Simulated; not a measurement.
# NiO (R-3m): converging a phonon calculation, part 2 of 2

How do the frequencies of NiO (R-3m) move with q mesh, k mesh and cutoff?

DFT PBEsol, scalar-relativistic, plane waves, PAW.

So far. Step 2 (Relaxing to small forces for the phonons): The forces vanish by symmetry and the pressure is -0.003 GPa, within the tolerances set. The cell now holds 8.74 Å³/atom. Step 3 (Linear response at the zone centre): Before it was imposed, the acoustic sum rule was missed by 3.0e-4 eV/Å² and the charge sum rule by 0.0029 e. Small misses are needed for a sound result but don't prove that mesh and cutoff are converged. The relaxed cell has a = 2.923, c = 7.087 Å (conventional setting).

**4. Another k mesh, k-mesh 4×4×4, q mesh 2×2×2**

The k mesh is changed to 4×4×4 on a small fixed q mesh, to find the coarsest that serves.

The input, input.yaml:

```yaml
crystal:
  lattice:
    - [2.0668727463, 0.0, -2.0668727463]
    - [2.0668727463, -2.0668727463, 0.0]
    - [-2.0389386787, -2.0389386787, -4.1058114251]
  atoms:
    - { symbol: Ni, position: [0.0, 0.5, 0.5], spin: -1.42 }
    - { symbol: Ni, position: [0.0, 0.0, 0.0], spin: 1.42 }
    - { symbol: O, position: [0.5, 0.25, 0.75] }
    - { symbol: O, position: [0.5, 0.75, 0.25] }
kpoints:
  mp_grid: { grid: [4, 4, 4] }
hamiltonian:
  xc: pbesol
scf:
  occupations: { method: gaussian, width: 0.02 }
output:
  eigenvalues: true
  populations: true
magnetization:
  spin_polarized: true
phonons:
  method: dfpt
  dielectric: true
  rigid_motions: translations
  qmesh: [2, 2, 2]
  temperatures: { t_max: 1000, t_step: 50 }
  qpath:
    path:
      - [[0.0, 0.0, 0.0], [0.0, 0.0, -1.0], [0.49656914, 0.24828457, -0.75171543]]
      - [[0.75171543, 0.50343086, 0.0], [0.5, 0.0, 0.0], [0.0, 0.0, 0.0], [0.75171543, 0.37585772, 0.37585772]]
      - [[0.62414228, 0.37585772, -0.37585772], [0.5, 0.5, -0.5], [0.0, 0.0, 0.0]]
    npoints: 10
```

Started as:

```bash
dft run input.yaml --threads 4 --pin off --max-ram 7168MiB --backend cpu --events-out ev --progress --plain --runs-dir out
```

Numbers of over 12 decimals in the logs are rounded to 6 here.

What it wrote:

```text
Warning: phonons: the dynamical matrix that this run interpolates holds no multipole term above the dipole-dipole one, and a site of this crystal is no centre of inversion, so its interpolated transverse optical and acoustic branches and sound speeds can stay off near Gamma, and the density of states and the thermodynamics with them. What a run solves at a wave vector of phonons.qpoints, Gamma apart, where the deck admits one, is free of this, and under fd what a larger phonons.supercell samples
[...]
Crystal: 4 atoms, lattice volume = 34.960 Å³
Basis set: ecut = 420 eV, 675 PW (Γ), exchange–correlation on 72×72×72 points (8 copies of the dense FFT grid, shifted against one another)
Bands: 31, of which v1, the nominal top of the filled ones, is band 24 counted from 1 (23 counted from 0)
Symmetry: 12 space group operations
[...]
k-points: 13 of 64
[...]
Starting moments: Σ|m| = 2.84 μB on 2 of 4 sites
[...]
SCF 1 converged in 11 iterations: F = -12729.033150 eV  dr2 = 2.69e-10
[...]
k-points: 24 of 64 (irreducible under 2 space group operations, time reversal used)
[...]
SCF iter   5: F=-12729.033150 eV  HF=-12729.033150 eV  |F-HF|=4.91e-11  |Δ(HF+E_count)|=  1.82e-11  Δρ=2.51e-7 (↑2.51e-7 ↓2.51e-7)  dr2=5.46e-11  dr2_m=3.01e-12  M=0.000 μB ∫|m|=2.951 μB  ethr=1.00e-12  ⟨swp⟩=4.0  Hψ=3077  notcnv=0
SCF 2 converged in 5 iterations: F = -12729.033150 eV  dr2 = 5.46e-11
[...]
Bands: 25, of which v1, the nominal top of the filled ones, is band 24 counted from 1 (23 counted from 0)
k-points: 300 of 600 (irreducible under 2 space group operations)
[...]
Eigensolver: Dense (600 Hₖ)
SCF iter   1: F=—  HF=-12729.072398 eV  |F-HF|=—  |Δ(HF+E_count)|=         —  Δρ=4.35e-3 (↑4.35e-3 ↓4.35e-3)  dr2=2.18e-3  dr2_m=5.47e-3  M=0.000 μB ∫|m|=2.882 μB  β_m=0.30  ethr=1.00e-1
[...]
SCF iter   7: F=-12729.072984 eV  HF=-12729.072984 eV  |F-HF|=3.07e-9  |Δ(HF+E_count)|=   5.46e-9  Δρ=4.33e-6 (↑4.33e-6 ↓4.33e-6)  dr2=1.70e-9  dr2_m=4.54e-9  M=0.000 μB ∫|m|=2.861 μB  ethr=3.80e-10
SCF 1 converged in 7 iterations: F = -12729.072984 eV  dr2 = 1.70e-9
[...]
WARN: field response: ε∞ stands inside a basis, on 10×10×6 points; the force constants stand on the 4×4×4 k-mesh, whose period is 8.83 times the interband length at k = (0.0000, 0.2500, -0.2500) (spin ↑), direct gap 1.375 eV, under 14: take them and everything formed from them as unconverged, and compare with a denser kpoints.mp_grid
[...]
DFPT response loops at q = (0, 0, -0.5) (fractional): preconditioner auto → Resta (q_TF=auto, 2.876 Å⁻¹)  ε∞=8.7 (no band partly filled); β = 1.00, the filter's whole step (`scf.mixing.beta` (0.30) is not read by the response loops at its default; to damp them type it under 1.00, their step now; it binds the ground state too); Anderson in place of MSR1
[...]
SCF converged after 5 iterations
Magnetization: 0.0000 μB (24.0000 up, 24.0000 down)
Absolute magnetization: 2.9501 μB (∫|ρ↑−ρ↓|, with the PAW one-centre terms)
[...]
Per-site moments (μB) at R_I (Å): [(-1.327451, 0.849714), (1.327451, 0.849714), (3.944560512607973e-17, 0.849714), (-1.6777491559859202e-17, 0.849714)]
Free energy (F): -12729.033150 eV
[...]
Internal energy: -12729.033150 eV  (E = F + TS)
E sigma→0 (E₀):  -12729.033150 eV
Fermi energy:    15.073407 eV
[...]
--- Band table (eV; the first three rows and the last of 48) ---
  k-point 0 ↑: bands = [... 20 lower, 13.0428, 14.0639, 14.0639, 14.3998, 16.7278, 16.7278, 16.9403, 20.6471, ... 3 higher]
  k-point 1 ↑: bands = [... 20 lower, 13.8063, 14.0569, 14.0569, 14.2081, 16.4657, 16.4657, 17.9667, 20.6026, ... 3 higher]
  k-point 2 ↑: bands = [... 20 lower, 13.8388, 13.9974, 14.5970, 14.5970, 16.0904, 16.0904, 19.6052, 19.7393, ... 3 higher]
  k-point 23 ↓: bands = [... 20 lower, 13.8816, 14.2751, 14.4463, 14.5779, 16.7648, 16.8196, 20.7416, 21.6061, ... 3 higher]
[...]
ASR residual: 2.330e-4 → 0.000e0 eV/Å²; symmetrization residual: 2.699e-6 eV/Å²
  ASR residual per site (eV/Å²): 2.12e-4 2.13e-4 2.33e-4 2.33e-4
[...]
ε∞ (high-frequency dielectric tensor):
       22.367423     0.217630     0.217630
        0.217630    22.367423     0.217630
        0.217630     0.217630    22.367423
  ε⁰ (static dielectric tensor: ions relaxed, cell fixed):
       33.155898     3.041778     3.041778
        3.041778    33.155898     3.041778
        3.041778     3.041778    33.155898
  ε⁰ − ε∞ (ionic part):
       10.788475     2.824147     2.824147
        2.824147    10.788475     2.824147
        2.824147     2.824147    10.788475
[...]
Born effective charges Z* (e; rows j = field, columns β = displacement):
    site 0:
         2.31360    0.13365    0.13365
         0.13365    2.31360    0.13365
         0.13365    0.13365    2.31360
    site 1:
         2.31360    0.13366    0.13366
         0.13366    2.31360    0.13366
         0.13366    0.13366    2.31360
    site 2:
        -2.31360   -0.13366   -0.13366
        -0.13366   -2.31360   -0.13366
        -0.13366   -0.13366   -2.31360
    site 3:
        -2.31360   -0.13366   -0.13366
        -0.13366   -2.31360   -0.13366
        -0.13366   -0.13366   -2.31360
  Z* charge neutrality: 2.452e-3 e pre-enforcement
[...]
optical modes at Γ without the LO–TO term, one row a degenerate level:
      ω (cm⁻¹)  modes    IR ((D/Å)²/amu)
        189.11      2             0.0000
        272.92      1             0.0000
        280.15      2             0.0000
        301.23      1            24.4474
        365.52      2            34.8825
        435.22      1             0.0000
  optical modes at Γ + LO–TO along q̂ = [1.0000, 0.0000, 0.0000]:
      ω (cm⁻¹)  modes    IR ((D/Å)²/amu)
        189.11      2             0.0000
        272.92      1             0.0000
        280.15      2             0.0000
        319.15      1            23.4037
        365.52      1            17.4412
        420.03      1            18.4850
        435.22      1             0.0000
  optical modes at Γ + LO–TO along q̂ = [0.0000, 1.0000, 0.0000]:
      ω (cm⁻¹)  modes    IR ((D/Å)²/amu)
        189.11      2             0.0000
        272.92      1             0.0000
        280.15      2             0.0000
        319.15      1            23.4037
        365.52      1            17.4412
        420.03      1            18.4850
        435.22      1             0.0000
  optical modes at Γ + LO–TO along q̂ = [0.0000, 0.0000, 1.0000]:
      ω (cm⁻¹)  modes    IR ((D/Å)²/amu)
        189.11      2             0.0000
        272.92      1             0.0000
        280.15      2             0.0000
        319.15      1            23.4037
        365.52      1            17.4412
        420.03      1            18.4850
        435.22      1             0.0000
--- Phonons (arbitrary-q DFPT): 4 irreducible q on the 2×2×2 mesh ---
  q = [0.0000, 0.0000, 0.0000] (star 1, of the zone-centre solve; hermiticity 6.73e-7, symmetrization 1.07e-9): -0.00 -0.00 0.00 189.11 189.11 272.92 280.15 280.15 301.23 365.52 365.52 435.22
  q = [0.0000, 0.0000, -0.5000] (star 1, 3 solved perturbations in 48 linear systems a pass and spin channel, the states on 24 of 64 k-point pairs; hermiticity 6.71e-8, symmetrization 2.41e-10): 125.83 125.83 125.83 125.83 199.87 199.87 317.01 317.01 317.01 317.01 427.37 427.37
[...]
sum rule: each row above includes the acoustic sum rule's correction from the zone centre's row sums; it moved no ω² by more than (2.01 cm⁻¹)²
  mesh force constants: q→R imaginary residual 2.30e-17; ASR residual 2.330e-4 → 0.000e0 eV/Å²; symmetrization residual 1.243e-14 eV/Å²
  interpolated dispersion: 75 rows × 12 modes
  density of states and harmonic sums: on the 26×26×14 q-mesh, interpolated from the force constants of a 2×2×2 supercell (with the dipole–dipole term)
  largest difference from the sums on the solved wave vectors: F 5.81e-2 eV, S 9.04e-5 and C_V 3.22e-5 eV/K
  zero-point energy: 0.209179 eV/cell   skipped modes (ω ≤ 0): 3   left out of the sums: 2.64e-5 of the cell's modes: C_V's classical limit lies that fraction below 3 k_B per atom; for a crystal, a wire or a layer, F and S can be off by more, and a phonons.interpolated_qmesh denser along its periods is the remedy for the sampling
--- Löwdin populations: 4 sites ---
  site symbol       q [e]    m [muB]
     0     Ni     16.9829    -1.2950
     1     Ni     16.9829     1.2950
     2      O      6.9009     0.0000
     3      O      6.9009     0.0000
  spilling = 0.004842 (of n_electrons = 48.000000)
```

It took 2.6 min on 4 threads of Arm Neoverse V1, shared host; peak memory 3 GiB.

The run finished; it serves as a test, and its numbers are not taken as the result.

**5. Another k mesh, k-mesh 6×6×6, q mesh 2×2×2**

The k mesh is changed to 6×6×6 on a small fixed q mesh, to find the coarsest that serves.

input.yaml, as its differences from that of step 4:

```diff
@@ -11,3 +11,3 @@
 kpoints:
-  mp_grid: { grid: [4, 4, 4] }
+  mp_grid: { grid: [6, 6, 6] }
 hamiltonian:
```

What it wrote:

```text
[...]
Crystal: 4 atoms, lattice volume = 34.960 Å³
Basis set: ecut = 420 eV, 675 PW (Γ), exchange–correlation on 72×72×72 points (8 copies of the dense FFT grid, shifted against one another)
Bands: 31, of which v1, the nominal top of the filled ones, is band 24 counted from 1 (23 counted from 0)
Symmetry: 12 space group operations
[...]
k-points: 32 of 216
[...]
Starting moments: Σ|m| = 2.84 μB on 2 of 4 sites
[...]
SCF 1 converged in 11 iterations: F = -12729.082211 eV  dr2 = 2.46e-9
[...]
k-points: 68 of 216 (irreducible under 2 space group operations, time reversal used)
[...]
SCF iter   5: F=-12729.082211 eV  HF=-12729.082211 eV  |F-HF|=3.64e-12  |Δ(HF+E_count)|=  7.64e-11  Δρ=5.55e-8 (↑5.55e-8 ↓5.55e-8)  dr2=4.48e-13  dr2_m=7.87e-13  M=0.000 μB ∫|m|=2.848 μB  ethr=1.00e-12  ⟨swp⟩=4.1  Hψ=9478  notcnv=0
SCF 2 converged in 5 iterations: F = -12729.082211 eV  dr2 = 4.48e-13
[...]
Bands: 25, of which v1, the nominal top of the filled ones, is band 24 counted from 1 (23 counted from 0)
k-points: 784 of 1568 (irreducible under 2 space group operations)
[...]
Eigensolver: Dense (1568 Hₖ)
SCF iter   1: F=—  HF=-12729.074141 eV  |F-HF|=—  |Δ(HF+E_count)|=         —  Δρ=6.72e-4 (↑6.72e-4 ↓6.72e-4)  dr2=4.61e-5  dr2_m=1.00e-4  M=0.000 μB ∫|m|=2.857 μB  β_m=0.30  ethr=1.00e-1
[...]
SCF iter   6: F=-12729.074145 eV  HF=-12729.074145 eV  |F-HF|=1.75e-8  |Δ(HF+E_count)|=   1.93e-7  Δρ=8.07e-6 (↑8.07e-6 ↓8.07e-6)  dr2=2.74e-8  dr2_m=2.13e-9  M=0.000 μB ∫|m|=2.861 μB  ethr=1.34e-9
SCF 1 converged in 6 iterations: F = -12729.074145 eV  dr2 = 2.74e-8
[...]
SCF converged after 5 iterations
Magnetization: 0.0000 μB (24.0000 up, 24.0000 down)
Absolute magnetization: 2.8472 μB (∫|ρ↑−ρ↓|, with the PAW one-centre terms)
[...]
Per-site moments (μB) at R_I (Å): [(-1.283595, 0.849714), (1.283595, 0.849714), (1.1060700595422202e-16, 0.849714), (-8.896967416295126e-17, 0.849714)]
Free energy (F): -12729.082211 eV
[...]
Internal energy: -12729.082211 eV  (E = F + TS)
E sigma→0 (E₀):  -12729.082211 eV
Fermi energy:    15.118547 eV
[...]
--- Band table (eV; the first three rows and the last of 136) ---
  k-point 0 ↑: bands = [... 20 lower, 13.0708, 14.0766, 14.0766, 14.4130, 16.7148, 16.7148, 16.9310, 20.6428, ... 3 higher]
  k-point 1 ↑: bands = [... 20 lower, 13.5321, 14.0471, 14.0471, 14.3175, 16.5910, 16.5910, 17.4384, 20.6524, ... 3 higher]
  k-point 2 ↑: bands = [... 20 lower, 13.8808, 14.1157, 14.2856, 14.2856, 16.2833, 16.2833, 18.5353, 20.4209, ... 3 higher]
  k-point 67 ↓: bands = [... 20 lower, 13.9152, 14.2934, 14.4562, 14.5864, 16.7499, 16.8030, 20.7377, 21.6097, ... 3 higher]
[...]
ASR residual: 2.868e-5 → 0.000e0 eV/Å²; symmetrization residual: 2.245e-6 eV/Å²
  ASR residual per site (eV/Å²): 2.85e-5 2.87e-5 1.47e-5 1.47e-5
[...]
ε∞ (high-frequency dielectric tensor):
       22.364233     0.219035     0.219035
        0.219035    22.364233     0.219035
        0.219035     0.219035    22.364233
  ε⁰ (static dielectric tensor: ions relaxed, cell fixed):
       32.130991     2.406844     2.406844
        2.406844    32.130991     2.406844
        2.406844     2.406844    32.130991
  ε⁰ − ε∞ (ionic part):
        9.766759     2.187810     2.187810
        2.187810     9.766759     2.187810
        2.187810     2.187810     9.766759
[...]
Born effective charges Z* (e; rows j = field, columns β = displacement):
    site 0:
         2.31345    0.13387    0.13387
         0.13387    2.31345    0.13387
         0.13387    0.13387    2.31345
    site 1:
         2.31345    0.13387    0.13387
         0.13387    2.31345    0.13387
         0.13387    0.13387    2.31345
    site 2:
        -2.31345   -0.13387   -0.13387
        -0.13387   -2.31345   -0.13387
        -0.13387   -0.13387   -2.31345
    site 3:
        -2.31345   -0.13387   -0.13387
        -0.13387   -2.31345   -0.13387
        -0.13387   -0.13387   -2.31345
  Z* charge neutrality: 2.300e-3 e pre-enforcement
  solved inside a basis spanned on kpoints, on 14×14×8 k-points: ε∞ is read to err by 6.9e-2, Z* by 2.0e-2 e (field_mesh: kpoints solves on kpoints); Z* is corrected for what the basis lacks
  optical modes at Γ without the LO–TO term, one row a degenerate level:
      ω (cm⁻¹)  modes    IR ((D/Å)²/amu)
        191.34      2             0.0000
        272.79      2             0.0000
        277.47      1             0.0000
        324.78      1            24.4525
        374.63      2            34.8708
        431.70      1             0.0000
  optical modes at Γ + LO–TO along q̂ = [1.0000, 0.0000, 0.0000]:
      ω (cm⁻¹)  modes    IR ((D/Å)²/amu)
        191.34      2             0.0000
        272.79      2             0.0000
        277.47      1             0.0000
        339.55      1            23.1926
        374.63      1            17.4354
        429.51      1            18.6953
        431.70      1             0.0000
  optical modes at Γ + LO–TO along q̂ = [0.0000, 1.0000, 0.0000]:
      ω (cm⁻¹)  modes    IR ((D/Å)²/amu)
        191.34      2             0.0000
        272.79      2             0.0000
        277.47      1             0.0000
        339.55      1            23.1926
        374.63      1            17.4354
        429.51      1            18.6953
        431.70      1             0.0000
  optical modes at Γ + LO–TO along q̂ = [0.0000, 0.0000, 1.0000]:
      ω (cm⁻¹)  modes    IR ((D/Å)²/amu)
        191.34      2             0.0000
        272.79      2             0.0000
        277.47      1             0.0000
        339.55      1            23.1926
        374.63      1            17.4354
        429.51      1            18.6953
        431.70      1             0.0000
--- Phonons (arbitrary-q DFPT): 4 irreducible q on the 2×2×2 mesh ---
[...]
q = [0.0000, 0.0000, -0.5000] (star 1, 3 solved perturbations on 68 of 216 k-point pairs; hermiticity 2.55e-7, symmetrization 1.01e-9): 125.30 125.30 125.30 125.30 200.64 200.64 325.34 325.34 325.34 325.34 421.70 421.70
[...]
interpolated dispersion: 75 rows × 12 modes
[...]
--- Löwdin populations: 4 sites ---
  site symbol       q [e]    m [muB]
     0     Ni     16.9939    -1.2528
     1     Ni     16.9939     1.2528
     2      O      6.8912    -0.0000
     3      O      6.8912    -0.0000
  spilling = 0.004784 (of n_electrons = 48.000000)
```

The job ended after 5.3 min (4 threads; peak memory 6.7 GiB).

The run finished; it serves as a test, and its numbers are not taken as the result.

**6. Outcome**

```json
{"highest optical mode at the zone centre (no LO-TO term), k-mesh 4×4×4": "435 cm⁻¹", "highest optical mode at the zone centre (no LO-TO term), k-mesh 6×6×6": "432 cm⁻¹"}
```

In words: Over the whole k mesh series, coarse runs included, the lowest mode on the q mesh (acoustic modes at Γ apart) runs from 125.3 to 125.8 cm⁻¹; the two finest runs still differ by up to 23.5 cm⁻¹ in a solved mode, so convergence is not shown. All runs share the cell relaxed at the base settings, which is not exactly at rest under another k mesh or cutoff. The magnetic order is imposed (antiferromagnetic, q = (0.5, 0.5, 0.5), in the reciprocal basis of the primitive cell) and the runs use its cell of 4 atoms, a multiple of the chemical cell, so that Γ here also holds zone-boundary modes of the chemical cell; it can lower the symmetry of the database entry. The magnetic state is the one that the run reached from its starting moments; a lower one was not ruled out. These are harmonic frequencies at zero temperature: anharmonic shifts, linewidths and thermal expansion are left out.

[Logs are printed without paths, hosts, clocks, repeated set-up lines and the standing remarks that a program may print on its own settings, such as how far it seeks lower states.]

[Hosts, paths, dates, database ids (printed as entryN), source tags and the programs' standing remarks are cut or masked in the printed files.]
